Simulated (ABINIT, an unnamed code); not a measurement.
Planning a run of ABINIT 10.8.3 on Cs2GeF6 (Fm-3m). The input:

```
acell 3*1.0 Angstrom
rprim 
  0.000000000000 4.495000000000 4.495000000000
  4.495000000000 0.000000000000 4.495000000000
  4.495000000000 4.495000000000 0.000000000000
ntypat 3
znucl 55 32 9
natom 9
typat 1 1 2 3 3 3 3 3 3
xred 
  0.250000000000 0.250000000000 0.250000000000
  0.750000000000 0.750000000000 0.750000000000
  0.000000000000 0.000000000000 0.000000000000
  0.800000000000 0.200000000000 0.200000000000
  0.200000000000 0.800000000000 0.200000000000
  0.200000000000 0.800000000000 0.800000000000
  0.800000000000 0.200000000000 0.800000000000
  0.200000000000 0.200000000000 0.800000000000
  0.800000000000 0.800000000000 0.200000000000
pp_dirpath "pseudos"
pseudos "Cs.upf, Ge.upf, F.upf"
ecut 56
iscf -2
irdden 1
kptopt 0
nkpt 20
kpt 
  0.00000000 0.00000000 0.00000000
  0.16666667 0.00000000 0.16666667
  0.33333333 0.00000000 0.33333333
  0.50000000 0.00000000 0.50000000
  0.54166667 0.08333333 0.54166667
  0.58333333 0.16666667 0.58333333
  0.62500000 0.25000000 0.62500000
  0.37500000 0.37500000 0.75000000
  0.25000000 0.25000000 0.50000000
  0.12500000 0.12500000 0.25000000
  0.00000000 0.00000000 0.00000000
  0.16666667 0.16666667 0.16666667
  0.33333333 0.33333333 0.33333333
  0.50000000 0.50000000 0.50000000
  0.50000000 0.41666667 0.58333333
  0.50000000 0.33333333 0.66666667
  0.50000000 0.25000000 0.75000000
  0.50000000 0.16666667 0.66666667
  0.50000000 0.08333333 0.58333333
  0.50000000 0.00000000 0.50000000
istwfk *1
nband 48
nbdbuf 2
tolwfr 1e-08
nstep 40
prtwf 0
prtvol 0
indata_prefix "in"
outdata_prefix "out"
tmpdata_prefix "tmp"
```

The database entry behind the starting cell is an old determination (1927), so it need not match the best structure at ambient conditions.

```sh
OMP_NUM_THREADS=1 mpirun -n 8 abinit run.abi > log
```

How long will it take on 8 MPI ranks of Intel Xeon Platinum 8375C at 2.90GHz (Ice Lake), shared host, and how much memory?

It took 3 min; on shared hardware allow 91 s to 6.1 min. Peak host memory was 1.6 GiB.

[Paths, hosts, dates, memory and timing lines, banners, echoed tables and standing remarks are left out of the program output.]

[Logs are printed without paths, hosts, clocks, repeated set-up lines and the standing remarks that a program may print on its own settings, such as how far it seeks lower states.]

[Runs of the session that timed out or met a known fault of the program may be left out.]

[Hosts, paths, dates, database ids (printed as entryN), source tags and the programs' standing remarks are cut or masked in the printed files.]

[G0W0 gaps are taken among the corrected bands and points alone; a level outside them can change the order at an edge.]

[Where the unnamed code stands beside ABINIT at settings called matched, ABINIT's density can come from a denser mesh and the files from another edition; pairs whose starting gaps differed by over 0.03 eV were left out, so agreement reads better than it is.]
